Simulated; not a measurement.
# Charge state 0 of F_i (6-fold void) in LiTaF6 (R-3)

One charge state (0) of a self-interstitial in LiTaF6 (R-3), run in a cell of 64 host atoms with 1 F put in.

Method: plane-wave PAW DFT, LDA; relaxation and single points of a defect supercell.

## Step 1: The structure

The cell holds 65 atoms: 8 Li, 8 Ta and 49 F. Its edges and angles: a = 10.633 Å, b = 10.633 Å, c = 10.633 Å, α = 56.4°, β = 56.4°, γ = 56.4°. It derives from LiTaF6 (space group R-3). Nearest the centre at fractional (0.403, 0.403, 0.403): F65 at 0.00 Å, F14 at 2.08 Å, F40 at 2.08 Å, F23 at 2.08 Å, F36 at 2.15 Å, F13 at 2.15 Å, F19 at 2.15 Å, Ta58 at 2.59 Å.

As a file:

```xyz
65
Lattice="5.0267 2.9022 8.9092 -5.0267 2.9022 8.9092 0.0000 -5.8043 8.9092" Properties=species:S:1:pos:R:3 pbc="T T T"
Li    0.0000    0.0000    6.6819
Ta    0.0000    0.0000    0.0000
F     0.9809   -1.2412    7.8146
F    -1.5653   -0.2289    7.8146
F     0.5844    1.4701    7.8146
F    -0.9809    1.2412    5.5492
F     1.5653    0.2289    5.5492
F    -0.5844   -1.4701    5.5492
Li    0.0000   -2.9022   11.1365
Ta    0.0000   -2.9022    4.4546
F     0.9809   -4.1433   12.2692
F    -1.5653   -3.1311   12.2692
F     0.5844   -1.4321   12.2692
F    -0.9809   -1.6610   10.0038
F     1.5653   -2.6733   10.0038
F    -0.5844   -4.3722   10.0038
Li   -2.5134    1.4511   11.1365
Ta   -2.5134    1.4511    4.4546
F    -1.5325    0.2099   12.2692
F    -4.0787    1.2222   12.2692
F    -1.9289    2.9211   12.2692
F    -3.4942    2.6923   10.0038
F    -0.9480    1.6800   10.0038
F    -3.0978   -0.0190   10.0038
Li   -2.5134   -1.4511   15.5911
Ta   -2.5134   -1.4511    8.9092
F    -1.5325   -2.6923   16.7239
F    -4.0787   -1.6800   16.7239
F    -1.9289    0.0190   16.7239
F    -3.4942   -0.2099   14.4584
F    -0.9480   -1.2222   14.4584
F    -3.0978   -2.9211   14.4584
Li    2.5134    1.4511   11.1365
Ta    2.5134    1.4511    4.4546
F     3.4942    0.2099   12.2692
F     0.9480    1.2222   12.2692
F     3.0978    2.9211   12.2692
F     1.5325    2.6923   10.0038
F     4.0787    1.6800   10.0038
F     1.9289   -0.0190   10.0038
Li    2.5134   -1.4511   15.5911
Ta    2.5134   -1.4511    8.9092
F     3.4942   -2.6923   16.7239
F     0.9480   -1.6800   16.7239
F     3.0978    0.0190   16.7239
F     1.5325   -0.2099   14.4584
F     4.0787   -1.2222   14.4584
F     1.9289   -2.9211   14.4584
Li    0.0000    2.9022   15.5911
Ta    0.0000    2.9022    8.9092
F     0.9809    1.6610   16.7239
F    -1.5653    2.6733   16.7239
F     0.5844    4.3722   16.7239
F    -0.9809    4.1433   14.4584
F     1.5653    3.1311   14.4584
F    -0.5844    1.4321   14.4584
Li    0.0000    0.0000   20.0457
Ta    0.0000    0.0000   13.3638
F     0.9809   -1.2412   21.1785
F    -1.5653   -0.2289   21.1785
F     0.5844    1.4701   21.1785
F    -0.9809    1.2412   18.9130
F     1.5653    0.2289   18.9130
F    -0.5844   -1.4701   18.9130
F     0.0000    0.0000   10.7715
```

Known beforehand: the electronic dielectric constant, 2.33, and the static one, (6.24, 6.24, 6.42), computed on the host (DFPT, LDA).

The cell's shortest repeat is 10.1 Å.

The run is spin-polarised, with the moment locked to 1 μB.

## Step 2: Geometry, LDA

Random displacements of about 0.05 Å break the site symmetry at the start, so that the relaxation can reach a distorted minimum if there is one. Forces are taken at one point at (¼, ¼, ¼). The electron count is odd, so at least one spin is unpaired; this run locks the moment at 1 μB.

Contents of q0_M1.relax/input.yaml:

```yaml
crystal:
  lattice:
    - [2.5133515, 1.45108418, 4.45460925]
    - [-2.5133515, 1.45108418, 4.45460925]
    - [0.0, -2.90216831, 4.45460926]
  atoms:
    - { symbol: Li, position: [0.5, 0.5, 0.5] }
    - { symbol: Ta, position: [0.0, 0.0, 0.0] }
    - { symbol: F, position: [0.63733918, 0.24706807, 0.86987392] }
    - { symbol: F, position: [0.24706807, 0.86987392, 0.63733918] }
    - { symbol: F, position: [0.86987392, 0.63733918, 0.24706807] }
    - { symbol: F, position: [0.36266082, 0.75293193, 0.13012608] }
    - { symbol: F, position: [0.75293193, 0.13012608, 0.36266082] }
    - { symbol: F, position: [0.13012608, 0.36266082, 0.75293193] }
  supercell: [2, 2, 2]
  defects:
    - { interstitial: { symbol: F, position: [0.403011, 0.403011, 0.403011] } }
basis:
  ecutwfc: 420
  xc_grid: 2
hamiltonian:
  xc: lda
kpoints:
  mp_grid: { grid: [1, 1, 1], shift: [0.25, 0.25, 0.25] }
magnetization:
  spin_polarized: true
  initial_magnetization: 1
  spin_locking: { lock_magnetization: hard }
scf:
  occupations: { method: fixed }
  max_iter: 60
output:
  forces: true
  charged_corrections: { epsilon: 2.33, static_epsilon: [6.24, 6.24, 6.42] }
relax:
  f_tol: 0.02
  max_steps: 80
  random_displacement: { amplitude: 0.05, seed: 3724 }
checkpoint:
  write: "../q0_M1.relax.run"
  compress: false
  write_wavefunctions: true
  write_every: 100000
```

Started as:

```
dft run input.yaml --threads 4 --pin off --max-ram 6594MiB --backend cpu --events-out ev --progress --plain --runs-dir out
```

Numbers of over 12 decimals in the logs are rounded to 6 here.

What it wrote:

```text
[... repeated set-up lines and file paths are left out, and long positions are rounded to six places ...]
Engine: dft, aarch64-unknown-linux-gnu
Pseudopotentials: kind: paw
Pseudopotential: Li, paw, valence charge 3, recommended cutoff 420 eV (normal), Li.paw
Pseudopotential: Ta, paw, valence charge 13, recommended cutoff 420 eV (normal), Ta.paw
Pseudopotential: F, paw, valence charge 7, recommended cutoff 420 eV (normal), F.paw
Functional definition: SPW92
  exchange = slater_x
  correlation = pw_c
Crystal: 65 atoms, lattice volume = 779.824 Å³
Basis set: ecut = 420 eV, 15251 PW (Γ), exchange–correlation on 144×144×144 points (8 copies of the dense FFT grid, shifted against one another)
Bands: 301, of which v1, the nominal top of the filled ones, is band 236 counted from 1 (235 counted from 0)
Symmetry: 1 space group operations
k-points: 1
Non-local potential: Li, projectors of the file, l = 0: 3, l = 1: 2, l = 2: 1
Non-local potential: Ta, projectors of the file, l = 0: 3, l = 1: 2, l = 2: 2, l = 3: 1
Non-local potential: F, projectors of the file, l = 0: 2, l = 1: 2, l = 2: 1
PAW form: soft (Blöchl's): semilocal exchange-correlation on the pseudo side does not see the compensation charge
PAW frozen core: Ta, regenerated for the run's functional, and the local potential with it (the file was generated under x = pbe(κ = 0.804, μ = 0.219515), c = pbe(β = 0.066725))
PAW frozen core: F, regenerated for the run's functional, and the local potential with it (the file was generated under x = pbe(κ = 0.804, μ = 0.219515), c = pbe(β = 0.066725))
PAW one-centre angular grid: Li, 110 points (default); XC on 64 Gauss nodes
PAW one-centre angular grid: Ta, 590 points (default); XC on 64 Gauss nodes
PAW one-centre angular grid: F, 110 points (default); XC on 64 Gauss nodes
Initial density: superposition of atomic densities (chi_scale 0.1, normalization cell, long waves kept (reshape's long-wave potential 0.18 eV rms))
Starting moments: Σ|m| = 1 μB on 65 of 65 sites
Initial wavefunctions: pseudopotential atomic-orbital guess
Functional: x = slater, c = lda
SCF iter   1: F=—  HF=-118052.411415 eV  |F-HF|=—  |Δ(HF+E_count)|=         —  Δρ=5.36e-2 (↑4.43e-2 ↓5.36e-2)  dr2=1.07e2  dr2_m=7.63e-1  M=1.000 μB ∫|m|=1.069 μB  β_m=0.30  ethr=3.10e-3  ⟨swp⟩=5.0  Hψ=1800  notcnv=0  defer=114
preconditioner: auto → Resta (q_TF=auto, 2.508 Å⁻¹)  ε∞=4.0  [insulator: Δε(μ)=0.038 eV  Ē_g=15.125 eV  n_scr=198 (ndim 8)  ℏωp=26.3 eV  f_vac=0.063  ε∞_Penn≈4.0]
spin=Collinear: Resta preconditioning applied to the charge; magnetization (m = ρ↑ − ρ↓) channel mixes plain (no charge-response kernel on spin).
SCF iter   2: F=—  HF=-118039.415278 eV  |F-HF|=—  |Δ(HF+E_count)|=    1.30e1  Δρ=2.80e-2 (↑2.63e-2 ↓2.80e-2)  dr2=1.76e1  dr2_m=7.28e-1  M=1.000 μB ∫|m|=1.067 μB  β_m=0.32  ethr=3.10e-3  ⟨swp⟩=3.5  Hψ=1081  notcnv=0  defer=116
SCF iter   3: F=—  HF=-118036.489176 eV  |F-HF|=—  |Δ(HF+E_count)|=    2.93e0  Δρ=2.36e-2 (↑1.55e-2 ↓2.36e-2)  dr2=6.71e0  dr2_m=9.54e-1  M=1.000 μB ∫|m|=1.089 μB  β_m=0.41  ethr=3.10e-3  ⟨swp⟩=2.5  Hψ=948  notcnv=0  defer=114
SCF iter   4: F=—  HF=-118035.064399 eV  |F-HF|=—  |Δ(HF+E_count)|=    1.42e0  Δρ=2.40e-2 (↑7.44e-3 ↓2.40e-2)  dr2=2.83e0  dr2_m=9.69e-1  M=1.000 μB ∫|m|=1.080 μB  β_m=0.40  ethr=1.42e-3  ⟨swp⟩=2.5  Hψ=963  notcnv=0  defer=116
SCF iter   5: F=—  HF=-118034.517875 eV  |F-HF|=—  |Δ(HF+E_count)|=   5.47e-1  Δρ=1.60e-2 (↑3.44e-3 ↓1.60e-2)  dr2=8.93e-1  dr2_m=4.43e-1  M=1.000 μB ∫|m|=1.086 μB  β_m=0.59  ethr=6.00e-4  ⟨swp⟩=3.0  Hψ=870  notcnv=0  defer=127
SCF iter   6: F=—  HF=-118034.393941 eV  |F-HF|=—  |Δ(HF+E_count)|=   1.24e-1  Δρ=2.26e-2 (↑1.65e-3 ↓2.26e-2)  dr2=9.54e-1  dr2_m=8.85e-1  M=1.000 μB ∫|m|=1.087 μB  β_m=0.43  ethr=1.90e-4  ⟨swp⟩=2.0  Hψ=834  notcnv=0  defer=126
SCF iter   7: F=—  HF=-118034.375135 eV  |F-HF|=—  |Δ(HF+E_count)|=   1.88e-2  Δρ=1.85e-2 (↑1.11e-3 ↓1.85e-2)  dr2=6.62e-1  dr2_m=6.00e-1  M=1.000 μB ∫|m|=1.088 μB  β_m=0.47  ethr=1.90e-4  ⟨swp⟩=2.0  Hψ=707  notcnv=0  defer=122
SCF iter   8: F=—  HF=-118034.362826 eV  |F-HF|=—  |Δ(HF+E_count)|=   1.23e-2  Δρ=1.27e-2 (↑8.86e-4 ↓1.27e-2)  dr2=3.25e-1  dr2_m=2.88e-1  M=1.000 μB ∫|m|=1.078 μB  β_m=0.73  ethr=1.40e-4  ⟨swp⟩=2.0  Hψ=630  notcnv=0  defer=120
SCF iter   9: F=—  HF=-118034.369335 eV  |F-HF|=—  |Δ(HF+E_count)|=   6.51e-3  Δρ=1.67e-2 (↑7.25e-4 ↓1.67e-2)  dr2=5.05e-1  dr2_m=4.96e-1  M=1.000 μB ∫|m|=1.082 μB  β_m=0.59  ethr=6.91e-5  ⟨swp⟩=2.0  Hψ=681  notcnv=0  defer=122
SCF iter  10: F=—  HF=-118034.368636 eV  |F-HF|=—  |Δ(HF+E_count)|=   6.99e-4  Δρ=1.72e-2 (↑4.24e-4 ↓1.72e-2)  dr2=5.36e-1  dr2_m=5.25e-1  M=1.000 μB ∫|m|=1.082 μB  β_m=0.79  ethr=6.91e-5  ⟨swp⟩=1.5  Hψ=631  notcnv=0  defer=123
SCF iter  11: F=—  HF=-118034.357394 eV  |F-HF|=—  |Δ(HF+E_count)|=   1.12e-2  Δρ=1.14e-2 (↑4.28e-4 ↓1.14e-2)  dr2=2.25e-1  dr2_m=2.30e-1  M=1.000 μB ∫|m|=1.077 μB  β_m=0.72  ethr=6.91e-5  ⟨swp⟩=2.0  Hψ=631  notcnv=0  defer=120
SCF iter  12: F=—  HF=-118034.359060 eV  |F-HF|=—  |Δ(HF+E_count)|=   1.67e-3  Δρ=1.79e-2 (↑2.76e-4 ↓1.79e-2)  dr2=5.81e-1  dr2_m=5.73e-1  M=1.000 μB ∫|m|=1.087 μB  β_m=0.44  ethr=4.77e-5  ⟨swp⟩=2.0  Hψ=633  notcnv=0  defer=122  recentre
SCF iter  13: F=—  HF=-118034.355876 eV  |F-HF|=—  |Δ(HF+E_count)|=   3.18e-3  Δρ=1.07e-2 (↑1.22e-4 ↓1.07e-2)  dr2=1.99e-1  dr2_m=2.03e-1  M=1.000 μB ∫|m|=1.070 μB  β_m=0.72  ethr=4.77e-5  ⟨swp⟩=1.5  Hψ=483  notcnv=0  defer=120
SCF iter  14: F=—  HF=-118034.356439 eV  |F-HF|=—  |Δ(HF+E_count)|=   5.63e-4  Δρ=1.28e-2 (↑1.26e-4 ↓1.28e-2)  dr2=2.79e-1  dr2_m=2.93e-1  M=1.000 μB ∫|m|=1.075 μB  β_m=0.51  ethr=4.22e-5  ⟨swp⟩=2.0  Hψ=484  notcnv=0  defer=120
SCF iter  15: F=—  HF=-118034.355618 eV  |F-HF|=—  |Δ(HF+E_count)|=   8.21e-4  Δρ=1.03e-2 (↑1.07e-4 ↓1.03e-2)  dr2=1.88e-1  dr2_m=1.90e-1  M=1.000 μB ∫|m|=1.066 μB  β_m=0.48  ethr=4.22e-5  ⟨swp⟩=1.0  Hψ=482  notcnv=0  defer=120
SCF iter  16: F=—  HF=-118034.356542 eV  |F-HF|=—  |Δ(HF+E_count)|=   9.24e-4  Δρ=1.31e-2 (↑3.85e-5 ↓1.31e-2)  dr2=2.99e-1  dr2_m=3.05e-1  M=1.000 μB ∫|m|=1.074 μB  β_m=0.34  ethr=4.00e-5  ⟨swp⟩=1.5  Hψ=483  notcnv=0  defer=120
SCF iter  17: F=—  HF=-118034.355847 eV  |F-HF|=—  |Δ(HF+E_count)|=   6.95e-4  Δρ=1.05e-2 (↑2.06e-5 ↓1.05e-2)  dr2=1.96e-1  dr2_m=1.96e-1  M=1.000 μB ∫|m|=1.071 μB  β_m=0.67  ethr=4.00e-5  ⟨swp⟩=1.0  Hψ=556  notcnv=0  defer=120
SCF iter  18: F=—  HF=-118034.355438 eV  |F-HF|=—  |Δ(HF+E_count)|=   4.09e-4  Δρ=7.65e-3 (↑3.78e-5 ↓7.65e-3)  dr2=1.02e-1  dr2_m=1.04e-1  M=1.000 μB ∫|m|=1.068 μB  β_m=0.52  ethr=4.00e-5  ⟨swp⟩=1.0  Hψ=482  notcnv=0  defer=120
[...]
relax step  32: F+E_penalty+E_count = -118037.31608716 eV  Δ(F+E_penalty+E_count) = -6.662e-4 eV  max|allowed force component| = 3.309e-1 eV/Å  Δτ_max = 0.1935 Å  (9 SCF iters, dr2 threshold 2.16e-5 eV, accepted)
relax step  33: F+E_penalty+E_count = -118037.29624263 eV  Δ(F+E_penalty+E_count) = +1.984e-2 eV  max|allowed force component| = 6.792e-1 eV/Å  Δτ_max = 0.2000 Å  (7 SCF iters, dr2 threshold 1.00e-4 eV, rejected (line search))
relax step  34: F+E_penalty+E_count = -118037.34032921 eV  Δ(F+E_penalty+E_count) = -2.424e-2 eV  max|allowed force component| = 6.557e-2 eV/Å  Δτ_max = 0.0967 Å  (11 SCF iters, accepted)
relax step  35: F+E_penalty+E_count = -118037.34586366 eV  Δ(F+E_penalty+E_count) = -5.534e-3 eV  max|allowed force component| = 1.012e-1 eV/Å  Δτ_max = 0.0973 Å  (10 SCF iters, accepted)
relax step  36: F+E_penalty+E_count = -118037.34817063 eV  Δ(F+E_penalty+E_count) = -2.307e-3 eV  max|allowed force component| = 2.714e-2 eV/Å  Δτ_max = 0.0304 Å  (8 SCF iters, dr2 threshold 6.40e-7 eV, accepted)
relax step  37: F+E_penalty+E_count = -118037.34867770 eV  Δ(F+E_penalty+E_count) = -5.071e-4 eV  max|allowed force component| = 5.128e-2 eV/Å  Δτ_max = 0.0166 Å  (8 SCF iters, accepted)
SCF iter   1: F=—  HF=-118037.350032 eV  |F-HF|=—  |Δ(HF+E_count)|=         —  Δρ=4.49e-4 (↑1.82e-4 ↓4.49e-4)  dr2=3.21e-4  dr2_m=4.96e-4  M=1.000 μB ∫|m|=1.113 μB  β_m=0.30  ethr=5.65e-7  ⟨swp⟩=4.0  Hψ=1221  notcnv=0  defer=127
SCF iter   2: F=—  HF=-118037.350107 eV  |F-HF|=—  |Δ(HF+E_count)|=   7.49e-5  Δρ=3.10e-4 (↑1.30e-4 ↓3.10e-4)  dr2=1.28e-4  dr2_m=2.45e-4  M=1.000 μB ∫|m|=1.113 μB  β_m=0.59  ethr=6.80e-8  ⟨swp⟩=1.5  Hψ=826  notcnv=0  defer=101
SCF iter   3: F=—  HF=-118037.350233 eV  |F-HF|=—  |Δ(HF+E_count)|=   1.27e-4  Δρ=1.92e-4 (↑5.05e-5 ↓1.92e-4)  dr2=3.29e-4  dr2_m=4.90e-5  M=1.000 μB ∫|m|=1.113 μB  β_m=0.45  ethr=2.72e-8  ⟨swp⟩=2.0  Hψ=943  notcnv=0  defer=99
SCF iter   4: F=—  HF=-118037.350182 eV  |F-HF|=—  |Δ(HF+E_count)|=   5.17e-5  Δρ=1.79e-5 (↑1.18e-5 ↓1.79e-5)  dr2=3.57e-6  dr2_m=3.96e-7  M=1.000 μB ∫|m|=1.113 μB  β_m=0.46  ethr=2.72e-8  ⟨swp⟩=2.0  Hψ=895  notcnv=0  defer=99
SCF iter   5: F=—  HF=-118037.349048 eV  |F-HF|=—  |Δ(HF+E_count)|=   1.13e-3  Δρ=1.04e-5 (↑5.25e-6 ↓1.04e-5)  dr2=1.15e-6  dr2_m=1.52e-7  M=1.000 μB ∫|m|=1.113 μB  β_m=0.54  ethr=7.59e-10  ⟨swp⟩=2.0  Hψ=894  notcnv=0  defer=99
SCF iter   6: F=—  HF=-118037.349048 eV  |F-HF|=—  |Δ(HF+E_count)|=   1.36e-7  Δρ=4.79e-6 (↑3.65e-6 ↓4.79e-6)  dr2=3.51e-7  dr2_m=1.55e-8  M=1.000 μB ∫|m|=1.113 μB  β_m=0.50  ethr=2.45e-10  ⟨swp⟩=2.0  Hψ=940  notcnv=0  defer=99
iter 7 did not close the SCF: its close was put off for a magnetic moment that had not settled (scf_convergence_deferred on its scf_iter line)
SCF iter   7: F=-118037.349048 eV  HF=-118037.349048 eV  |F-HF|=1.80e-8  |Δ(HF+E_count)|=   6.01e-8  Δρ=1.81e-6 (↑9.38e-7 ↓1.81e-6)  dr2=4.84e-8  dr2_m=5.45e-9  M=1.000 μB ∫|m|=1.113 μB  β_m=0.74  ethr=2.12e-11  ⟨swp⟩=2.0  Hψ=1902  notcnv=0
SCF iter   8: F=-118037.349048 eV  HF=-118037.349048 eV  |F-HF|=3.49e-9  |Δ(HF+E_count)|=   4.00e-9  Δρ=6.27e-7 (↑3.82e-7 ↓6.27e-7)  dr2=7.39e-9  dr2_m=3.74e-10  M=1.000 μB ∫|m|=1.113 μB  ethr=1.03e-11  ⟨swp⟩=2.0  Hψ=1552  notcnv=0
SCF 38 converged in 8 iterations: F = -118037.349048 eV  dr2 = 7.39e-9
relax step  38: F+E_penalty+E_count = -118037.34904768 eV  Δ(F+E_penalty+E_count) = -3.700e-4 eV  max|allowed force component| = 7.911e-3 eV/Å  Δτ_max = 0.0064 Å  (8 SCF iters, accepted)
NSCF: frozen V_eff on 1 k-points
the band table was solved once a step of the walk had ended and its energy, with any forces and stress, was formed, with the checks that follow a solve (2441 applications of the Hamiltonian). They found nothing against the state; [...]
SCF converged after 8 iterations
Stability checked in part: among states of this total moment the steps that led to this state did not find it unstable. No probe was made; neither looks for a lower state of another moment (fixed_total_moment; see scf.lower_state_search)
Magnetization: 1.0000 μB (236.0000 up, 235.0000 down)
Absolute magnetization: 1.1136 μB (∫|ρ↑−ρ↓|, with the PAW one-centre terms)
Spin contamination: 0.0018 ħ² per cell (⟨S²⟩ above its minimum at these occupations)
Per-site moments (μB) at R_I (Å): [(-1.6551367027063945e-6, 0.791709), (-8.122079292264081e-5, 0.779418), (7.141091840698865e-5, 0.781317), [... 62 left out ...]
Free energy (F): -118037.349048 eV
Harris-Foulkes:  -118037.349048 eV  (|F-HF|=3.49e-9)
Internal energy: -118037.349048 eV  (E = F + TS)
E sigma→0 (E₀):  -118037.349048 eV
Fermi energy:    1.210976 (↑ 1.210976, ↓ 1.040544) eV
--- Per-component energies (eV) ---
  E_band       = -5221.614164
  E_kinetic    = 13110.698003
  E_local      = -40458.774595  (includes V_loc(G=0)·N_el)
  E_nonlocal   = 3610.523783
  E_hartree    = 14746.042062
  E_xc         = -5612.901760
  E_vxc        = -6653.167324  (∫ρ·V_xc dr)
  E_paw        = -74530.580294  (= ΣΔE_a)
  E_vpaw       = -4323.078312  (= ΣTr[D̂ρ^β])
  E_aug_tail   = 0.100191  (compensation charges beyond the density's cutoff)
  E_ewald      = -28910.076994
  E_core_change = 7.620556  (= ΣΔE_core)
  E_smearing   = -0.000000  (= −TS)
  E_closure    = 0.000000  (closes the sum)
  Σ components = -118037.349048   (vs F -118037.349048, Δ=0.00e0)
--- Forces (eV/Å), atoms counted from 1 ---
  atom   1  Li     0.00116796     0.00092421    -0.00004456
  atom   2  Ta    -0.00624377    -0.00176699    -0.00074595
  [... 10 atoms left out ...]
  atom  13  F     -0.00141453     0.00037624     0.00242071
  atom  14  F     -0.00001421    -0.00114233    -0.00036608
  [... 2 atoms left out ...]
  atom  17  Li    -0.00485818     0.00014117     0.00112200
  [... 1 atom left out ...]
  atom  19  F     -0.00129797    -0.00007769    -0.00150601
  [... 3 atoms left out ...]
  atom  23  F      0.00040429     0.00334756    -0.00207979
  [... 9 atoms left out ...]
  atom  33  Li    -0.00145721    -0.00163017     0.00165248
  [... 2 atoms left out ...]
  atom  36  F      0.00166847     0.00453542    -0.00130985
  [... 3 atoms left out ...]
  atom  40  F     -0.00020375     0.00127264     0.00246975
  [... 17 atoms left out ...]
  atom  58  Ta     0.00438797    -0.00259952     0.00057564
  [... 6 atoms left out ...]
  atom  65  F      0.00125543     0.00120717    -0.00359199
  max |Σ_I F_I| component: 5.99e-6 eV/Å
--- Band table (eV) ---
  k-point 0 ↑: bands = ["-65.0988", "-65.0823", "-65.0791", "-65.0782", [... 293 left out ...] "15.1645", "15.4210", "15.4838", "15.5375"]
  k-point 0 ↓: bands = ["-65.1061", "-65.0823", "-65.0791", "-65.0783", [... 293 left out ...] "15.1688", "15.4301", "15.4884", "15.5423"]
--- Relaxed structure (38 steps of the walk, 34 accepted, 0 SCFs on fresh bases) ---
  F+E_penalty+E_count = -118037.34904768 eV   max|allowed force component| = 7.911e-3 eV/Å
  atoms:
    - { symbol: Li, position: [0.247370, 0.245162, 0.258319] }
    - { symbol: Ta, position: [0.003973, -0.003503, 0.008238] }
    [... 10 atoms left out ...]
    - { symbol: F, position: [0.442831, 0.313667, 0.620959] }
    - { symbol: F, position: [0.182580, 0.373738, 0.571527] }
    [... 2 atoms left out ...]
    - { symbol: Li, position: [0.255949, 0.744948, 0.255501] }
    [... 1 atom left out ...]
    - { symbol: F, position: [0.323748, 0.620084, 0.435086] }
    [... 3 atoms left out ...]
    - { symbol: F, position: [0.261078, 0.622632, 0.082045] }
    [... 9 atoms left out ...]
    - { symbol: Li, position: [0.750688, 0.247975, 0.252929] }
    [... 2 atoms left out ...]
    - { symbol: F, position: [0.637877, 0.430366, 0.319046] }
    [... 3 atoms left out ...]
    - { symbol: F, position: [0.563691, 0.180264, 0.382091] }
    [... 17 atoms left out ...]
    - { symbol: Ta, position: [0.505397, 0.496519, 0.499211] }
    [... 6 atoms left out ...]
    - { symbol: F, position: [0.420506, 0.536257, 0.206306] }
```

The job ended after 13 min (4 threads of Arm Neoverse V2, shared host; peak memory 2.6 GiB).

The steps of the relaxation (22 of 38):

```tsv
step	energy less that of the first step (eV)	largest force component (eV/Å)
1	0.0000	3.0930
3	-2.2100	0.6978
5	-2.3601	0.2955
6	-2.4101	0.2546
8	-2.5291	0.4728
10	-2.7976	0.4018
12	-2.8483	0.4386
13	-2.8740	0.3114
15	-2.8915	0.1122
17	-2.8961	0.1396
19	-2.9113	0.0914
20	-2.9138	0.5151
22	-2.9469	0.2562
24	-2.9530	0.1532
26	-2.9566	0.0291
27	-2.9573	0.0200
29	-2.9585	0.0123
31	-2.9615	0.1470
33	-2.9423	0.6792
34	-2.9864	0.0656
36	-2.9942	0.0271
38	-2.9951	0.0079
```

Relaxation steps 11, 23, 28, 33 were tried and not accepted.

The atoms that moved most (Å, from the sites as typed, ahead of the random displacement, the mean shift of all atoms taken out):

```tsv
atom	dx	dy	dz	length
F65	-0.584	1.583	-0.410	1.737
F23	-0.872	0.412	-1.400	1.700
F27	0.498	0.282	-0.458	0.733
F44	0.182	-0.092	0.210	0.292
F22	-0.081	-0.014	0.225	0.240
F28	0.161	-0.111	0.113	0.226
F46	-0.049	-0.086	0.104	0.144
F31	-0.081	0.018	-0.115	0.142
```

The largest force component ends at 0.0079 eV/Å, within the tolerance of 0.02 eV/Å. The energy fell by 3.00 eV, counted from the randomly displaced start.

Neighbours of F65 at the end:

```tsv
atom	distance (Å)
Ta50	1.941
Li17	2.058
F23	2.208
F38	2.439
F19	2.527
F36	2.596
F64	2.690
F21	2.713
```

(Part 1 of 2 ends here.)

[Logs are printed without paths, hosts, clocks, repeated set-up lines and the standing remarks that a program may print on its own settings, such as how far it seeks lower states.]

[Hosts, paths, dates, database ids (printed as entryN), source tags and the programs' standing remarks are cut or masked in the printed files.]

[A defect's name tells the site on which it was built; relaxed atoms can leave that site.]

[For some hosts the program warned that the k-mesh of the response run may be too coarse for force constants and the static dielectric constant; such warnings are not shown here.]
